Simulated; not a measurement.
# Starting-point dependence of the GW gap of SiO2 (Ima2), part 2 of 2

One-shot GW is not self-consistent; how far does the start matter for SiO2 (Ima2)?

G0W0 on several functionals, plane waves, PAW. Known limits of the many-body steps: not at the basis limit.

So far. Step 2 (G0W0 on LDA): The gap on the mesh goes from 5.63 eV to 8.72 eV, a correction of +3.09 eV. Between the two edge states, bare exchange in place of the xc potential would open the gap by 10.20 eV, and correlation takes back 7.11 eV.

In doubt: masses and optical values from hybrid runs of this build are listed as unsure (steps 3, 4), which bears on the screening that GW takes from such a start.

**3. G0W0 on HSE06**

One-shot GW remembers its start. Another functional's orbitals and levels show by how much.

This step: G0W0 on HSE06, plane waves, PAW; PAW set soft_1.

The input, input.yaml:

```yaml
crystal:
  lattice:
    - [-5.1085, 3.97895, 2.47825]
    - [5.1085, -3.97895, 2.47825]
    - [5.1085, 3.97895, -2.47825]
  atoms:
    - { symbol: Si, position: [0.8566, 0.60183, 0.45843] }
    - { symbol: Si, position: [0.1434, 0.39817, 0.54157] }
    - { symbol: Si, position: [0.8566, 0.89817, 0.75477] }
    - { symbol: Si, position: [0.1434, 0.10183, 0.24523] }
    - { symbol: O, position: [0.87536, 0.7641, 0.26992] }
    - { symbol: O, position: [0.49418, 0.60544, 0.73008] }
    - { symbol: O, position: [0.87536, 0.10544, 0.61126] }
    - { symbol: O, position: [0.49418, 0.2641, 0.38874] }
    - { symbol: O, position: [0.9661, 0.79157, 0.67453] }
    - { symbol: O, position: [0.11704, 0.29157, 0.32547] }
    - { symbol: O, position: [0.09431, 0.59431, 0.5] }
    - { symbol: O, position: [0.09431, 0.09431, 0.0] }
kpoints:
  mp_grid: { grid: [4, 4, 4] }
hamiltonian:
  xc: hse06
  pseudopotentials: { kind: paw, paw: { folder: soft_1 } }
scf:
  occupations: { method: fixed }
gw:
  n_empty_bands: 471
  ecut_chi: 102
  qp_bands: [v4, c4]
  qp_kpoints: band_edges
  screening: { model: contour_deformation }
```

On the command line:

```sh
> dft run input.yaml --threads 3 --pin off --max-ram 92160MiB --backend cuda --events-out ev --progress --plain --runs-dir out --devices 1 --max-vram 13GiB
```

Numbers of over 12 decimals in the logs are rounded to 6 here.

The log of the run:

```text
GPUs: using 1 of 1 available (devices: 1).
[...]
davidson cushion auto → on  (no smearing: the cushion is to keep the highest requested band from converging to the state above it; pin scf.eigensolver.cushion to override)
[...]
GPU FFT provider: cuFFT
GPU libraries: cuBLAS 13.8.2, cuFFT 12.4.0, cuSOLVER 12.3.4
Crystal: 12 atoms, lattice volume = 201.496 Å³
Basis set: ecut = 420 eV, 3965 PW (Γ)
Bands: 44, of which v1, the nominal top of the filled ones, is band 32 counted from 1 (31 counted from 0)
Symmetry: 4 space group operations
[...]
k-points: 18 of 64 (time reversal used)
[...]
GPU buffer pool allocated for 110592 grid points (all kernels)
[...]
SCF iter   1: F=—  HF=-7102.865665 eV  |F-HF|=—  |Δ(HF+E_count)|=         —  Δρ=1.16e-1  dr2=2.44e1  ethr=1.00e-1  ⟨swp⟩=5.6  Hψ=2952  notcnv=0
[...]
SCF iter   5: F=-7096.210400 eV  HF=-7096.212026 eV  |F-HF|=1.63e-3  |Δ(HF+E_count)|=   1.63e-3  Δρ=1.13e-3  dr2=2.35e-3  ethr=1.98e-5  ⟨swp⟩=4.2  Hψ=2535  notcnv=0
SCF 1 stopped early in 5 iterations: F = -7096.210400 eV  dr2 = 2.35e-3
[...]
GPU FFT provider: cuFFT
GPU libraries: cuBLAS 13.8.2, cuFFT 12.4.0, cuSOLVER 12.3.4
[...]
GPU buffer pool allocated for 110592 grid points (all kernels)
[...]
Frozen-core exchange: fock
[...]
Internal energy: -7097.551498 eV  (E = F + TS)
E sigma→0 (E₀):  -7097.551498 eV
Fermi energy:    -1.402885 eV
[...]
--- Band table (eV; the first three rows and the last of 18) ---
  k-point 0: bands = [... 28 lower, -2.3168, -2.1216, -1.8588, -1.6947, 6.0874, 9.5754, 9.7470, 9.9151, ... 4 higher]
  k-point 1: bands = [... 28 lower, -2.3261, -2.0597, -1.8218, -1.6328, 6.4732, 8.6974, 9.8160, 9.8766, ... 4 higher]
  k-point 2: bands = [... 28 lower, -2.1492, -2.1373, -1.7240, -1.5927, 7.3184, 7.6095, 9.7585, 9.9313, ... 4 higher]
  k-point 17: bands = [... 28 lower, -2.4243, -2.0088, -1.5132, -1.4886, 8.0197, 8.1351, 8.7148, 9.0886, ... 4 higher]
  guard bands above this table: 4 of the run's 44 bands. The solve was not asked for them (output.publish_guard_bands: true or output.eigenvalues: true publishes all)
[...]
0    29     -2.3168   -26.1939     3.7002   -21.4345  0.8361    -3.3830    -3.3760  root
     0    30     -2.1216   -26.2100     3.6322   -21.5375  0.8383    -3.1683    -3.1619  root
     0    31     -1.8588   -26.6316     3.6511   -21.9897  0.8384    -2.8554    -2.8496  root
     0    32     -1.6947   -26.4010     3.6434   -21.7579  0.8383    -2.7003    -2.6944  root
     0    33      6.0874    -5.1964    -2.5513    -8.6809  0.9056     7.0236     7.0206  root
     0    34      9.5754    -5.5974    -2.7122    -9.4605  0.9007    10.7317    10.7264  root
     0    35      9.7470    -4.3778    -2.7676    -8.1871  0.8957    10.7931    10.7886  root
     0    36      9.9151    -7.2761    -3.1093   -11.8182  0.8848    11.3571    11.3479  root
[...]
17    33      8.0197    -4.1021    -2.2311    -7.1919  0.9094     8.8810     8.8784  root
    17    34      8.1351    -6.9434    -2.8833   -11.0693  0.8915     9.3840     9.3778  root
    17    35      8.7148    -6.1720    -2.7659   -10.1230  0.8933     9.9056     9.8999  root
    17    36      9.0886    -6.4223    -2.7801   -10.4358  0.8915    10.3283    10.3220  root
[key lines of the parts left out:]
Free energy (F): -7097.551498 eV
```

It took 2.9 min on 1 × NVIDIA H100 80GB HBM3 (shared by 6 runs) with 3 threads of AMD EPYC 7R13 (Zen 3), shared host; peak memory 3 GiB.

Numbers from this step:

- bands summed: 503
- RPA ε∞ on this mesh (eigenvalues): 1.786, 1.826, 1.851
- plane waves in the screening matrix: 483
- q-points in the mesh: 64
- G0W0 gap on the mesh: 9.373 eV
- k of the valence top: 0, -0.5, -0.5
- k of the conduction bottom: 0, 0, 0
- starting gap on the mesh: 7.490 eV
- Z at the valence top: 0.8388
- Z at the conduction bottom: 0.9056
- least direct G0W0 gap on the computed points: 9.715 eV

Against the run with 4×4×4 mesh, 471 empty bands, screening to 102 eV, PAW set soft_1 files on LDA, the gap moves by +0.66 eV, while the start moved by +1.86 eV.

**4. G0W0 on PBE0**

This step: G0W0 on PBE0, plane waves, PAW; PAW set soft_1.

Edit input.yaml of step 3 so:

```diff
@@ -21,3 +21,3 @@
 hamiltonian:
-  xc: hse06
+  xc: pbe0
   pseudopotentials: { kind: paw, paw: { folder: soft_1 } }
```

The log of the run:

```text
GPUs: using 1 of 1 available (devices: 1).
[...]
GPU FFT provider: cuFFT
GPU libraries: cuBLAS 13.8.2, cuFFT 12.4.0, cuSOLVER 12.3.4
Crystal: 12 atoms, lattice volume = 201.496 Å³
Basis set: ecut = 420 eV, 3965 PW (Γ)
Bands: 44, of which v1, the nominal top of the filled ones, is band 32 counted from 1 (31 counted from 0)
Symmetry: 4 space group operations
[...]
k-points: 18 of 64 (time reversal used)
[...]
0    35     10.1147    -4.3583    -2.6749    -7.7912  0.9013    10.8749    10.8728  root
     0    36     10.2968    -7.2448    -3.0030   -11.3952  0.8908    11.4495    11.4443  root
[...]
17    33      8.3810    -4.0511    -2.1477    -6.7628  0.9147     8.9460     8.9450  root
    17    34      8.5105    -6.9290    -2.7911   -10.6775  0.8970     9.4711     9.4678  root
    17    35      9.0825    -6.1814    -2.6814    -9.7692  0.8987     9.9919     9.9889  root
    17    36      9.4652    -6.3886    -2.6841   -10.0160  0.8973    10.4117    10.4084  root
[key lines of the parts left out:]
Free energy (F): -7098.955456 eV
Fermi energy:    -1.808754 eV
```

The job ended after 2.1 min (1 × NVIDIA H100 80GB HBM3 (shared by 6 runs) with 3 threads; peak memory 3 GiB).

This step gave:

```yaml
bands_summed: 503
rpa_eps_infinity_on_this_mesh_eigenvalues: 1.751, 1.788, 1.812
plane_waves_in_the_screening_matrix: 483
g0w0_gap_on_the_mesh: 9.571 eV
k_of_the_valence_top: 0, -0.5, -0.5
k_of_the_conduction_bottom: 0, 0, 0
starting_gap_on_the_mesh: 8.256 eV
least_direct_g0w0_gap_on_the_computed_points: 9.916 eV
```

Against the run with 4×4×4 mesh, 471 empty bands, screening to 102 eV, PAW set soft_1 files on HSE06, the gap moves by +0.20 eV, while the start moved by +0.77 eV.

**5. The starts together**

All on the 4×4×4 mesh with 471 empty bands and screening to 102 eV. Times are wall times on 1 × NVIDIA H100 80GB HBM3 (shared by 6 runs) with 3 threads of AMD EPYC 7R13 (Zen 3), shared host, good to a factor of about two.

```csv
start,starting gap (eV),shift (eV),G0W0 gap (eV),RPA ε∞ (harmonic mean),"Z (valence, conduction)",time
LDA,5.63,+3.09,8.72,2.03,"0.81, 0.88",66 s
HSE06,7.49,+1.88,9.37,1.82,"0.84, 0.91",2.9 min
PBE0,8.26,+1.32,9.57,1.78,"0.85, 0.91",2.1 min
```

How the two edges are built up, in eV (the quasiparticle level is the starting level plus Σx plus Σc less Vxc):

```csv
run,edge,start,Σx,Σc,Vxc,Z,QP
LDA,valence top,-0.40,-26.77,4.15,-21.02,0.81,-2.01
LDA,conduction bottom,5.23,-6.26,-2.96,-10.70,0.88,6.71
HSE06,valence top,-1.40,-26.85,3.65,-22.25,0.84,-2.35
HSE06,conduction bottom,6.09,-5.20,-2.55,-8.68,0.91,7.02
PBE0,valence top,-1.81,-26.85,3.52,-22.66,0.85,-2.48
PBE0,conduction bottom,6.45,-5.18,-2.47,-8.30,0.91,7.10
```

For a hybrid start, Vxc holds its share of exact exchange.

**6. Summary of results**

* G0W0@LDA: 8.72 eV (start 5.63 eV)
* G0W0@HSE06: 9.37 eV (start 7.49 eV)
* G0W0@PBE0: 9.57 eV (start 8.26 eV)
* known limits: not at the basis limit

The starting gaps span 2.63 eV and the G0W0 gaps 0.86 eV. Between LDA and PBE0, 0.86 eV of the 2.63 eV survives, 33 %. PBE0 screens less than LDA (ε∞ 1.78 against 2.03). Of the 0.86 eV by which its G0W0 gap is higher, the correlation part gives +1.11 eV, and exchange with the one-particle terms, which follow the orbitals, −0.26 eV. The smallest correction, +1.32 eV, is on PBE0, the start nearest to reproducing itself. Bands and cutoff are finite, so the gap is not at the basis limit. The miss can reach some tenths of an eV and take either sign; the mesh is an error of its own.

[Paths, hosts, dates, memory and timing lines, banners, echoed tables and standing remarks are left out of the program output.]

[Logs are printed without paths, hosts, clocks, repeated set-up lines and the standing remarks that a program may print on its own settings, such as how far it seeks lower states.]

[Runs of the session that timed out or met a known fault of the program may be left out.]

[Cells called generated may have been cut or substituted from an entry of the Crystallography Open Database or the Materials Project.]

[Hosts, paths, dates, database ids (printed as entryN), source tags and the programs' standing remarks are cut or masked in the printed files.]
